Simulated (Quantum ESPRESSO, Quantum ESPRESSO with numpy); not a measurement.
**What limits the mobility in BeSe**

Wanted: Fröhlich constants, polaron energies and a first estimate of mobilities in BeSe.

Main program and level: Quantum ESPRESSO 7.5; DFT PBE, scalar-relativistic, plane waves, PseudoDojo norm-conserving pseudopotentials, table sr-pbe-0.4.1-standard.

Most raw output is cut from this account.

The database entry behind the starting cell differs from later determinations by our own check (about 1.3 % short), so it need not match the best structure at ambient conditions.

## (1) The structure

It takes space group F-43m (No. 216, cubic). The conventional cell has a = 5.070 Å, b = 5.070 Å, c = 5.070 Å, α = 90.00°, β = 90.00°, γ = 90.00°. Be has 4 Se at 2.20 Å nearest. Se has 4 Be at 2.20 Å nearest. Farther neighbours and most contacts between anions are not listed.

## (2) Ground state

The self-consistent density of the unstrained cell, on which its band runs build.

Contents of scf.in:

```
 &control
    calculation='scf',
    prefix='x',
    outdir='./tmp',
    pseudo_dir='./pseudo',
    tprnfor=.true.,
    tstress=.true.,
 /
 &system
    ibrav=0,
    nat=2,
    ntyp=2,
    ecutwfc=88.0,
    occupations='fixed',
    nbnd=12,
 /
 &electrons
    conv_thr=1.0d-12,
    mixing_beta=0.7,
    electron_maxstep=100,
 /
ATOMIC_SPECIES
 Be      9.0122  Be.upf
 Se     78.9710  Se.upf
CELL_PARAMETERS angstrom
     0.000000000    2.535000000    2.535000000
     2.535000000    0.000000000    2.535000000
     2.535000000    2.535000000    0.000000000
ATOMIC_POSITIONS crystal
 Be     0.000000000   0.000000000   0.000000000
 Se     0.750000000   0.750000000   0.750000000
K_POINTS automatic
 8 8 8 0 0 0
```

On the command line:

```
$ OMP_NUM_THREADS=1 mpirun -n 4 pw.x -nk 4 -in scf.in > scf.out
```

Elapsed: 7.7 s, on 4 MPI ranks of Arm Neoverse V1, shared host; peak memory 0.08 GiB.

Numbers from this step:

```yaml
free_energy: -3680.3019 eV
energy_per_atom: -1840.1510 eV
volume_per_atom: 16.29 Å³
pressure: 5.510 GPa
gap_on_the_ground_state_mesh: 2.536 eV
```

At this level the gap is 2.54 eV on the k-mesh of the self-consistent run, which can miss the band edges.

## (3) Curvature at the band edges

The curvature is taken from levels at small steps around each extremum, in 13 directions and at two step lengths.

Contents of bands.in:

```
 &control
  verbosity = 'high'
    calculation='bands',
    prefix='x',
    outdir='./tmp',
    pseudo_dir='./pseudo',
 /
 &system
  nbnd = 18
    ibrav=0,
    nat=2,
    ntyp=2,
    ecutwfc=88.0,
    occupations='fixed',
 /
 &electrons
  diago_full_acc = .true.
  diago_thr_init = 1.0d-9
    conv_thr=1.0d-12,
    mixing_beta=0.7,
    electron_maxstep=100,
 /
ATOMIC_SPECIES
 Be      9.0122  Be.upf
 Se     78.9710  Se.upf
CELL_PARAMETERS angstrom
     0.000000000    2.535000000    2.535000000
     2.535000000    0.000000000    2.535000000
     2.535000000    2.535000000    0.000000000
ATOMIC_POSITIONS crystal
 Be     0.000000000   0.000000000   0.000000000
 Se     0.750000000   0.750000000   0.750000000
K_POINTS crystal
 106
   0.000000000 -0.500000000 -0.500000000 1
   0.000000000 -0.483861689 -0.483861689 1
   0.016138311 -0.500000000 -0.483861689 1
   0.016138311 -0.483861689 -0.500000000 1
   0.011411509 -0.488588491 -0.477176981 1
  -0.011411509 -0.488588491 -0.500000000 1
   0.011411509 -0.477176981 -0.488588491 1
  -0.011411509 -0.500000000 -0.488588491 1
      [... 98 more points cut here ...]
```

On the command line:

```
$ OMP_NUM_THREADS=1 mpirun -n 4 pw.x -nk 4 -in bands.in > bands.out
```

It took 17 s on 4 MPI ranks; peak memory 0.09 GiB; 69 s of CPU time.

Numbers from this step:

```yaml
gap: 2.536 eV
least_direct_gap_at_the_extrema: 4.697 eV
```

Principal masses from central differences at 0.008 and 0.03 1/Å; none where several bands meet, where no mass tensor could be fitted or where the gap at the point is too small for a parabola; 0.04 and 0.08 1/Å away from Γ, extrapolated to zero step, since the plane-wave count jumps with k. Band extrema:

```tsv
band	point	k1	k2	k3	valleys in the zone	degeneracy	E - E_VBM (eV)	direct gap there (eV)	m1 (m_e)	m2 (m_e)	m3 (m_e)	DOS mass of one valley (m_e)	conductivity mass (m_e)	non-parabolicity (1/eV)
conduction	X	0	0.5	0.5	3	1	2.536	5.346	0.26	0.26	0.856	0.387	0.339	-
valence	Γ	0	0	0	1	3	0	4.697	-	-	-	-	-	-
```

The refined gap is 2.536 eV, within a few meV of the value on the ground-state mesh. The valence top is threefold here, which spin–orbit coupling would split.

## (4) Deformation potentials

Levels of different cells share no zero. Differences between bands need none; single edges are taken against the potential at the nuclei and a deep semicore band.

This step: DFT PBE, scalar-relativistic, plane waves, PseudoDojo norm-conserving pseudopotentials, table sr-pbe-0.4.1-standard (Quantum ESPRESSO with numpy post-processing).

This step gave:

```yaml
bulk_modulus: 96.6 GPa
conduction_volume_potential: 4.484 eV, from the deepest semicore band
valence_volume_potential: 2.139 eV, from the deepest semicore band
c11: 150.9 GPa
c12: 69.3 GPa
c44: 73.8 GPa
shear_deformation_potential_b: -1.888 eV (Bir-Pikus, valence band at Γ)
shear_deformation_potential_d: -5.13 eV (Bir-Pikus, valence band at Γ)
u_of_the_x_valleys: 7.373 eV, Herring-Vogt Xi_u of that conduction valley
effective_acoustic_potentials: 6.79, 7.31 eV, electrons and holes, as the scattering model takes them: the volume part, with a shear part where a uniaxial potential or b and d were obtained; below cubic symmetry the r.m.s. over the strain directions that were run, each counted once
volume_deformation_potential_of_the_gap: 2.345 eV, dE_gap/dlnV
pressure_coefficient_of_the_gap: -24.3 meV/GPa
```

Central differences at +-0.01; hydro per unit volume strain; trig: xy = yz = xz; mean over a degenerate set; potential at the nuclei: smooth potential under a Gaussian of 0.2 Å, mean over atoms; neither reference gives absolute potentials. Deformation, by row:

```tsv
strain	band	point	kx (Å⁻¹)	ky (Å⁻¹)	kz (Å⁻¹)	dE/d(strain), from the electrostatic potential at the nuclei (eV)	the same from the deepest semicore band (eV)	lowest branch less the mean (eV)	highest branch less the mean (eV)
hydro	conduction	X	-1.239	0	0	2.573	4.484	-	-
hydro	valence	Γ	0	0	0	0.228	2.139	0	0
zz	conduction	X	-1.239	0	0	0.115	2.027	-	-
zz	conduction	X	0	0	-1.239	7.488	9.4	-	-
zz	valence	Γ	0	0	0	0.23	2.142	-3.776	1.888
trig	conduction	X	-1.239	0	0	0.051	0.044	-	-
trig	valence	Γ	0	0	0	0.004	-0.003	-17.77	8.886
```

One per cent more volume, by uniform scaling, moves the gap of 2.54 eV by +23 meV.

## (5) Linear response at Γ

Polar scattering is set by the two dielectric constants and the longitudinal optical modes, which linear response at the zone centre gives.

This step: DFT PBE, scalar-relativistic, plane waves, PseudoDojo norm-conserving pseudopotentials, table sr-pbe-0.4.1-standard (Quantum ESPRESSO 7.5).

Contents of ph.in:

```
phonons
 &inputph
    prefix='x',
    outdir='./tmp',
    fildyn='g.dyn',
    tr2_ph=1.0d-16,
    epsil=.true.,
 /
0.000000000 0.000000000 0.000000000
```

scf.in is that of step 2.

On the command line:

```
$ OMP_NUM_THREADS=1 mpirun -n 4 ph.x -nk 4 -in ph.in > ph.out
```

Wall time 2.6 min (4 MPI ranks); peak memory 0.25 GiB.

This step gave:

| Property | Result |
| --- | --- |
| Γ frequencies | -4.8, -4.8, -4.8, 539.4, 539.4, 539.4 cm⁻¹ (negative: imaginary), no sum rule, no LO-TO term |
| Γ symmetry | T_2 G_15 P_4 I+R, T_2 G_15 P_4 I+R, T_2 G_15 P_4 I+R, T_2 G_15 P_4 I+R, T_2 G_15 P_4 I+R, T_2 G_15 P_4 I+R |

ε∞:

```
6.11 0.00 0.00
0.00 6.11 0.00
0.00 0.00 6.11
```

Born charge (rows field, columns displacement), before the sum rule (e), principal values of the symmetric part by kind of site:

```tsv
atom	atoms with these values	low	middle	high	mean
Be1	1	1.47	1.47	1.47	1.47
Se2	1	-1.48	-1.48	-1.48	-1.48
```

In full for Se2:

```
-1.48  0.00  0.00
 0.00 -1.48  0.00
 0.00  0.00 -1.48
```

Normalised displacements of the dynamical-matrix file; no sum rule. Modes at Γ, with each element's share of the kinetic energy:

```tsv
mode	frequency (cm⁻¹)	symmetry	Be %	Se %
1	-4.8	T_2 G_15 P_4 I+R	10	90
2	-4.8	T_2 G_15 P_4 I+R	10	90
3	-4.8	T_2 G_15 P_4 I+R	10	90
4	539.4	T_2 G_15 P_4 I+R	90	10
5	539.4	T_2 G_15 P_4 I+R	90	10
6	539.4	T_2 G_15 P_4 I+R	90	10
```

Displacements in mode 6 (539.4 cm⁻¹), the largest set to 1:
```
Be1  1.00  0.33 -0.60
Se2 -0.11 -0.04  0.07
```

The ε∞ is isotropic, 6.11. Mean Born charge (rows field, columns displacement), before the sum rule: Be1 1.47, Se2 -1.48 e.

## (6) Modes, infrared intensities and the static constant

The dynamical matrix is diagonalised with the sum rule, and the modes' dipoles give the ionic part of the static constant.

Contents of dynmat.in:

```
 &input
    fildyn='g.dyn',
    asr='simple',
    fileig='dynmat.eig',
    lperm=.true.,
 /
```

On the command line:

```
$ dynmat.x -in dynmat.in > dynmat.out
```

Run time: 0.47 s. Hardware: 1 thread; peak memory 0.25 GiB.

This step gave:

| Quantity | Value |
| --- | --- |
| frequencies | 0, 0, 0, 539.5, 539.5, 539.5 cm⁻¹ |

Unit eigenvectors of the mass-weighted matrix after the sum rule; no LO-TO term. The modes at Γ (shares of kinetic energy by element, %):

```tsv
mode	frequency (cm⁻¹)	symmetry	Be %	Se %
1	0.0	T_2 G_15 P_4 I+R	10	90
2	0.0	T_2 G_15 P_4 I+R	10	90
3	0.0	T_2 G_15 P_4 I+R	10	90
4	539.6	T_2 G_15 P_4 I+R	90	10
5	539.6	T_2 G_15 P_4 I+R	90	10
6	539.6	T_2 G_15 P_4 I+R	90	10
```

Each mode apart, no LO-TO term. Lines of the infrared spectrum (strongest = 100):

```tsv
position (cm⁻¹)	lines merged	label	IR intensity, relative
540	3	T_2 G_15 P_4 I+R	100
```

ε₀ (ions relaxed, fixed cell):

```
7.51 0.00 0.00
0.00 7.51 0.00
0.00 0.00 7.51
```

The highest mode in this list at Γ, 539.6 cm⁻¹, is mostly motion of Be (90 % of the kinetic energy). The infrared spectrum is led by the line at 540 cm⁻¹ (T_2 G_15 P_4 I+R).

## (7) Zone-centre modes with the field of longitudinal waves

Contents of dynmat.in:

```
 &input
    fildyn='g.dyn',
    asr='simple',
    fileig='dynmat.eig',
    q(1)=1.0,
    q(2)=0.0,
    q(3)=0.0,
 /
```

On the command line:

```
$ dynmat.x -in dynmat.in > dynmat.out
```

Elapsed: 0.47 s, on 1 thread; peak memory 0.25 GiB.

This step gave:

- frequencies: 0, 0, 0, 539.5, 539.5, 598.0 cm⁻¹

## (8) Models fed with these numbers

The masses and dielectric data now enter closed formulas: Feynman's polaron for polar coupling, and, with the potentials and the stiffness, relaxation times for acoustic, polar and impurity scattering.

This step: DFT PBE, scalar-relativistic, plane waves, PseudoDojo norm-conserving pseudopotentials, table sr-pbe-0.4.1-standard (Quantum ESPRESSO with numpy post-processing).

Numbers from this step:

```
electron hydrogenic level          : 81.8 meV, effective-mass donor or acceptor, conductivity mass and static constant
electron bohr radius               : 11.7 Å
hole hydrogenic level              : 120 meV, effective-mass donor or acceptor, conductivity mass and static constant
hole bohr radius                   : 8 Å
Fröhlich estimate of the gap shift : -46.1 meV, zero-point, weak-coupling estimate
Wannier exciton binding            : 73.3, 48.6 meV, with eps_inf and with eps_static
```

Parabolic valleys; elastic rates added, polar scattering with in-scattering (Rode's ladder). Electrons at 300 K, model:

```tsv
n = N_ionised (cm^-3)	mobility (cm²/Vs)	|S| (uV/K)	conductivity (S/cm)	power factor (uW/cm K²)
1.00e15	926	1011	0.148	0.152
1.00e16	832	818	1.33	0.892
1.00e17	564	635	9.03	3.65
1.00e18	266	459	42.7	8.98
1.00e19	152	268	244	17.5
1.00e20	104	102	1670	17.3
```

Parabolic valleys; elastic rates added, polar scattering with in-scattering (Rode's ladder). Holes at 300 K, model:

```tsv
n = N_ionised (cm^-3)	mobility (cm²/Vs)	|S| (uV/K)	conductivity (S/cm)	power factor (uW/cm K²)
1.00e15	301	1101	0.0483	0.0585
1.00e16	286	906	0.458	0.376
1.00e17	231	719	3.7	1.92
1.00e18	136	542	21.7	6.37
1.00e19	74.6	357	120	15.2
1.00e20	61.5	159	986	25.1
```

Isotropic Froehlich model, one effective LO mode; binding, v, w, mass and radius near 0 K, while the mobility takes v and w at 300 K. Polarons, by row:

```tsv
carrier	Froehlich alpha	alpha hw (meV)	Feynman binding energy (meV)	v	w	model mass v²/w² (band masses)	radius (Å)	Hellwarth mobility at 300 K (cm²/Vs)
electron	0.256	19	19.1	2.97	2.91	1.04	58.5	606
hole	0.366	27.1	27.4	2.99	2.9	1.06	34.2	283
```

300 K, model. Mobility against carriers; values in cm²/Vs:

```tsv
carriers (cm^-3)	electron, mobility	hole, mobility
1.0e15	926	301
1.0e16	832	286
1.0e17	564	231
1.0e18	266	136
1.0e19	152	74.6
1.0e20	104	61.5
```

Models at n = N_ionised = 1e16 cm^-3; no intervalley or optical deformation scattering. The electron mobility by temperature; values in cm²/Vs:

```tsv
temperature (K)	Hellwarth polaron	acoustic	polar optical	impurity	total
100	75200	14900	5.7e5	6770	3570
150	6170	8130	32600	10700	2970
200	1880	5280	7460	15000	1980
300	606	2880	1530	24400	832
400	352	1870	652	34800	440
500	254	1340	386	46000	284
700	174	807	215	70500	165
```

Models at n = N_ionised = 1e16 cm^-3; no intervalley or optical deformation scattering. Table of hole mobility by temperature; values in cm²/Vs:

```tsv
temperature (K)	Hellwarth polaron	acoustic	polar optical	impurity	total
100	35200	3020	2.7e5	5770	1460
150	2880	1650	15600	9280	1010
200	878	1070	3570	13100	647
300	283	582	732	21600	286
400	164	378	312	31100	159
500	119	271	185	41200	105
700	81.5	163	103	63500	61.5
```

Formulas: α = (e²/4πε₀ħ)(1/ε∞ − 1/ε₀)√(m/2ħω) with the density-of-states mass of one valley; Feynman's variational v and w at temperature (Ōsaka), with Hellwarth's mobility on the conductivity mass; acoustic rate ∝ D² kT g(E)/C; Brooks–Herring impurities; elastic rates added at each energy, and the polar term solved with its in-scattering on Rode's ladder of energies E ± ħω; hydrogenic level 13.6 eV · m/ε₀² on the conductivity mass.

The models took:

| Property | Result |
| --- | --- |
| masses from | DFT PBE, scalar-relativistic, plane waves, PseudoDojo norm-conserving pseudopotentials, table sr-pbe-0.4.1-standard  |
| coupling from | DFT PBE, scalar-relativistic, plane waves, PseudoDojo norm-conserving pseudopotentials, table sr-pbe-0.4.1-standard  |
| ε∞ | 6.114  |
| ε static | 7.511  |
| LO energy | 74.14 meV, effective (Hellwarth-Biaggio B) |
| longitudinal modulus | 177.3 GPa |
| potential reference | deepest semicore band  |
| electron DOS mass | 0.387 m_e, one valley and band |
| electron conductivity mass | 0.339 m_e |
| electron valleys or bands | 3  |
| electron deformation potential | 6.79 eV (0.5 at least) |
| hole DOS mass | 0.788 m_e, one valley and band |
| hole conductivity mass | 0.497 m_e |
| hole valleys or bands | 3  |
| hole deformation potential | 7.31 eV (0.5 at least) |

## (9) Results

```json
{
 "electron polaron": "α = 0.256, binding 19.1 meV, Hellwarth mobility (polar modes) 606 cm²/Vs at 300 K",
 "hole polaron": "α = 0.366, binding 27.4 meV, Hellwarth mobility (polar modes) 283 cm²/Vs at 300 K",
 "electron mobility, model, 300 K, 1e17 cm⁻³": "564 cm²/Vs",
 "hole mobility, model, 300 K, 1e17 cm⁻³": "231 cm²/Vs",
 "electron hydrogenic level": "81.8 meV, effective-mass donor or acceptor, conductivity mass and static constant",
 "electron bohr radius": "11.7 Å",
 "hole hydrogenic level": "120 meV, effective-mass donor or acceptor, conductivity mass and static constant",
 "hole bohr radius": "8 Å",
 "Fröhlich estimate of the gap shift": "-46.1 meV, zero-point, weak-coupling estimate",
 "Wannier exciton binding": "73.3, 48.6 meV, with eps_inf and with eps_static"
}
```

What this shows: Both carriers couple weakly to the polar modes (α under 1), and a band picture holds. The continuum model cannot tell whether a carrier traps itself on a few atoms, as holes do in many halides and oxides. Two models stand side by side: the polaron model dresses the carrier and counts polar modes alone, while the relaxation-time model keeps the bare mass and adds acoustic and impurity scattering, so their mobilities need not agree. Hellwarth's formula also reads low where kT is well under the phonon energy, by about 3kT/2ħω. For electrons at 300 K and 1e16 cm⁻³ the polar optical scattering limits the model's mobility. For holes at 300 K and 1e16 cm⁻³ the acoustic scattering limits the model's mobility. These are closed-form models on parabolic, isotropic bands, good for trends. They leave out intervalley, optical deformation and piezoelectric scattering, so where polar coupling is weak the mobilities can be several times too high, for holes up to ten times. Semilocal functionals usually give gaps that are too small, and light masses that are too light along with them. Spin–orbit coupling is left out, which can shift and split bands of the heavier elements.

[Launcher and loader lines and one remark on files are left out of these logs.]

[Logs are printed without paths, hosts, clocks, repeated set-up lines and the standing remarks that a program may print on its own settings, such as how far it seeks lower states.]

[Hosts, paths, dates, database ids (printed as entryN), source tags and the programs' standing remarks are cut or masked in the printed files.]
